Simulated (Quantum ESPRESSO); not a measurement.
# How the form of the Hubbard term moves the magnetism of GdIn, part 3 of 3

Aim: see how far moments and order energies of GdIn move with the form of the Hubbard term, and what each rung costs.

Quantum ESPRESSO 7.5; PBE with U = 6 eV on Gd f (atomic projectors); plane waves with SSSP 1.3 efficiency PBE potentials, no spin-orbit coupling (settings of the first rung).

So far, largest spin moment in the atom's sphere (μB): step 2 (rung 1, start ferro +) 7.24; step 8 (rung 4, start ferro +) 7.25; step 9 (rung 4, start antiferro q=(1/2,1/2,1/2) +-) 7.19; step 10 (rung 5, start ferro +) 7.24; step 11 (rung 5, start antiferro q=(1/2,1/2,1/2) +-) 7.18.

## Step 12: A faulty input

As a test, an input with a fault in it is run.

The input, pw.in:

```
&CONTROL
  calculation = 'scf'
  prefix = 'pwscf'
  outdir = './tmp'
  pseudo_dir = './pseudo'
  disk_io = 'nowf'
  tprnfor = .true.
  tstress = .true.
/
&SYSTEM
  ibrav = 0
  nat = 2
  ntyp = 2
  input_dft = 'pbe96x'
  ecutwfc = 50
  ecutrho = 400
  nbnd = 26
  occupations = 'smearing'
  smearing = 'fd'
  degauss = 0.00734986
  nspin = 2
  starting_magnetization(1) = 0.3889
  starting_magnetization(2) = 0
/
&ELECTRONS
  conv_thr = 4d-09
  electron_maxstep = 60
  mixing_beta = 0.3
/
ATOMIC_SPECIES
Gd    157.2500 Gd.paw.z_18.atompaw.wentzcovitch.v1.2.upf
In    114.8180 In.pbe-dn-rrkjus_psl.0.2.2.UPF
CELL_PARAMETERS angstrom
   3.8300000000    0.0000000000    0.0000000000
   0.0000000000    3.8300000000    0.0000000000
   0.0000000000    0.0000000000    3.8300000000
ATOMIC_POSITIONS crystal
Gd      0.0000000000    0.0000000000    0.0000000000
In      0.5000000000    0.5000000000    0.5000000000
K_POINTS automatic
8 8 8 0 0 0
HUBBARD {atomic}
U Gd-4f 6.0000
```

The run is started by

```console
> OMP_NUM_THREADS=1 mpirun -n 4 pw.x -nk 4 -in pw.in > pw.out
```

The program printed:

```text
[banner, memory and clock lines left out]
Program PWSCF v.7.5 starts

     file Gd.paw.z_18.atompaw.wentzcovitch.v1.2.upf: wavefunction(s)  6S 0P 5D 0D 4F 0F renormalized
     file In.pbe-dn-rrkjus_psl.0.2.2.UPF: wavefunction(s)  5S renormalized

     IMPORTANT: XC functional enforced from input :
     Exchange-correlation= PBE96X
                           (   0   0   3   4   0   0   0)
     Any further DFT definition will be discarded
     Please, verify this is what you really want

     Message from routine setup:
     using ibrav=0 with symmetry is DISCOURAGED, use correct ibrav instead

     bravais-lattice index     =            0
     lattice parameter (alat)  =       7.2377  a.u.
     unit-cell volume          =     379.1342 (a.u.)^3
     number of atoms/cell      =            2
     number of atomic types    =            2
     number of electrons       =        31.00
     number of Kohn-Sham states=           26
     kinetic-energy cutoff     =      50.0000  Ry
     charge density cutoff     =     400.0000  Ry
     scf convergence threshold =      4.0E-09
     mixing beta               =       0.3000
     number of iterations used =            8  plain     mixing
     Exchange-correlation= PBE96X
                           (   0   0   3   4   0   0   0)
     Hubbard projectors: atomic
     Hubbard parameters of DFT+U (Dudarev formulation) in eV:
     U(Gd-4f) =  6.0000

     Internal variables: lda_plus_u =T, lda_plus_u_kind = 0

     Internal variables: orbital_resolved =F, hub_pot_fix =F, apply_U = F

     [... lines left out ...]
     PseudoPot. # 1 for Gd read from file:
     Gd.paw.z_18.atompaw.wentzcovitch.v1.2.upf
     Pseudo is Projector augmented-wave + core cor, Zval = 18.0

     PseudoPot. # 2 for In read from file:
     In.pbe-dn-rrkjus_psl.0.2.2.UPF
     Pseudo is Ultrasoft + core correction, Zval = 13.0

     atomic species   valence    mass     pseudopotential
     Gd               18.00   157.25000     Gd( 1.00)
     In               13.00   114.81800     In( 1.00)

     Starting magnetic structure
     atomic species   magnetization
     Gd              0.389
     In              0.000

     48 Sym. Ops., with inversion, found

   Cartesian axes

     site n.     atom                  positions (alat units)
         1        Gd     tau(   1) = (   0.0000000   0.0000000   0.0000000  )
         2        In     tau(   2) = (   0.5000000   0.5000000   0.5000000  )

     number of k points=    35  Fermi-Dirac smearing, width (Ry)=  0.0073

     Dense  grid:    51219 G-vectors     FFT dimensions: (  48,  48,  48)

     Smooth grid:    18037 G-vectors     FFT dimensions: (  36,  36,  36)

     Generating pointlists ...
     new r_m :   0.3572 (alat units)  2.5855 (a.u.) for type    1
     new r_m :   0.3572 (alat units)  2.5855 (a.u.) for type    2

     Initial potential from superposition of free atoms

     starting charge      30.9911, renormalised to      31.0000

     STARTING HUBBARD OCCUPATIONS:

     =================== HUBBARD OCCUPATIONS ===================
     ------------------------ ATOM    1 ------------------------
     Tr[ns(  1)] (up, down, total) =   7.00000  0.00000  7.00000
     Atomic magnetic moment for atom   1 =   7.00000
     [... lines left out ...]
     Number of occupied Hubbard levels =    7.0000

     Atomic wfc used for Hubbard projectors are NOT orthogonalized

     Starting wfcs are   41 randomized atomic wfcs
     Checking if some PAW data can be deallocated...

     Self-consistent Calculation

     iteration #  1     ecut=    50.00 Ry     beta= 0.30
     Davidson diagonalization with overlap
     ethr =  1.00E-02,  avg # of iterations = 10.2

     =================== HUBBARD OCCUPATIONS ===================
     ------------------------ ATOM    1 ------------------------
     Tr[ns(  1)] (up, down, total) =   0.09430  0.05514  0.14945
     Atomic magnetic moment for atom   1 =   0.03916
     [... lines left out ...]
     Number of occupied Hubbard levels =    0.1494

     total energy              =    -293.58989581 Ry
     estimated scf accuracy    <      44.21023234 Ry

     total magnetization       =     0.28 Bohr mag/cell
     absolute magnetization    =     0.30 Bohr mag/cell

     [... further iterations left out ...]

     iteration # 48     ecut=    50.00 Ry     beta= 0.30
     Davidson diagonalization with overlap
     ethr =  1.32E-11,  avg # of iterations =  1.0

     Magnetic moment per site  (integrated on atomic sphere of radius R)
     atom   1 (R=0.357)  charge= 15.3057  magn=  1.4853
     atom   2 (R=0.357)  charge= 11.5784  magn= -0.0059

     End of self-consistent calculation

     =================== HUBBARD OCCUPATIONS ===================
     ------------------------ ATOM    1 ------------------------
     Tr[ns(  1)] (up, down, total) =   3.60344  2.09270  5.69614
     Atomic magnetic moment for atom   1 =   1.51074
     [... lines left out ...]
     Number of occupied Hubbard levels =    5.6961

     [... lines left out ...]
     the Fermi energy is    23.7174 ev

!    total energy              =    -301.87872784 Ry
     estimated scf accuracy    <          8.0E-10 Ry
     smearing contrib. (-TS)   =      -0.04413291 Ry
     internal energy E=F+TS    =    -301.83459492 Ry

     The total energy is F=E-TS. E is the sum of the following terms:
     one-electron contribution =    -114.21109231 Ry
     hartree contribution      =      68.92218187 Ry
     xc contribution           =      -0.60175392 Ry
     ewald contribution        =    -245.12009177 Ry
     Hubbard energy            =       0.60563520 Ry
     one-center paw contrib.   =     -11.42947400 Ry

     total magnetization       =     1.51 Bohr mag/cell
     absolute magnetization    =     1.54 Bohr mag/cell

     convergence has been achieved in  48 iterations

     Forces acting on atoms (cartesian axes, Ry/au):

     atom    1 type  1   force =     0.00000000    0.00000000    0.00000000
     atom    2 type  2   force =     0.00000000    0.00000000    0.00000000

     Total force =     0.000000     Total SCF correction =     0.000000

     Computing stress (Cartesian axis) and pressure

          total   stress  (Ry/bohr**3)                   (kbar)     P=      457.85
   0.00311242   0.00000000   0.00000000          457.85        0.00        0.00
   0.00000000   0.00311242   0.00000000            0.00      457.85        0.00
   0.00000000   0.00000000   0.00311242            0.00        0.00      457.85
```

Elapsed: 1.7 min, on 4 MPI ranks of Intel Xeon Platinum 8488C (Sapphire Rapids), shared host; peak memory 0.88 GiB; 6.8 min of CPU time.

The run converged, but its input is faulty, so its numbers are not to be trusted.

The fault in the input: a mistyped functional, which the program reads as gradient terms without local exchange and correlation.

The two runs compared:

| quantity | this run | same start on sound input | difference |
| --- | --- | --- | --- |
| largest moment (μB) | 1.4853 | 7.2448 | -5.76 |
| magnetization (μB) | 1.509 | 7.387 | -5.88 |
| absolute magnetization (μB) | 1.536 | 7.486 | -5.95 |

One result that differs is the magnetization, 1.51 μB against 7.39 μB.

## Step 13: Side by side

Ladder, by row:

| rung | U | state from the first start | state from the second start | second less first (meV a seeded atom) | moment, first (μB) | moment, second (μB) | CPU time (s) |
| --- | --- | --- | --- | --- | --- | --- | --- |
| 1 | Gd f U 6.0 Dudarev atomic | ferromagnetic | antiferromagnetic | 12.93 | 7.245 | 7.184 | 595.2 |
| 2 | Gd f U 6.0 Dudarev norm-atomic | ferromagnetic | antiferromagnetic | 12.92 | 7.245 | 7.184 | 563.5 |
| 3 | Gd f U 6.0 Dudarev ortho-atomic | ferromagnetic | antiferromagnetic | 13.16 | 7.244 | 7.182 | 620.3 |
| 4 | Gd f U 6.7 J 0.7 with J0 atomic | ferromagnetic | antiferromagnetic | 12.51 | 7.248 | 7.187 | 585 |
| 5 | Gd f U 6.7 J 0.7 Liechtenstein atomic | ferromagnetic | antiferromagnetic | 12.93 | 7.245 | 7.184 | 510.9 |

## Step 14: Outcome

| Property | Result |
| --- | --- |
| range of the largest moment, first start | 7.24 to 7.25 μB; second start 7.18 to 7.19 μB |
| range of CPU time | 8.5 min to 10 min |
| range of the energy difference | 12.5 to 13.2 meV a seeded atom |

**Reading.** At one U the projectors alone (rungs 1, 2 and 3) move the moment of the first start from 7.244 to 7.245 μB and the difference from 12.9 to 13.2 meV. The last rungs raise U by J and add J in two forms, which give 7.25 and 7.24 μB. The 4f shell is half filled, so the spin-only picture is fair. Energies are free energies at an electronic temperature of 1160 K, which lowers moments and differences where the moments are itinerant.

[Logs and program files are shortened in this print: banners, set-up blocks, solver, clock and traceback lines can be left out without a mark of their own.]

[Logs are printed without paths, hosts, clocks, repeated set-up lines and the standing remarks that a program may print on its own settings, such as how far it seeks lower states.]

[Hosts, paths, dates, database ids (printed as entryN), source tags and the programs' standing remarks are cut or masked in the printed files.]

[Where a cell is said to come from a database of computed structures, the database is the Materials Project.]
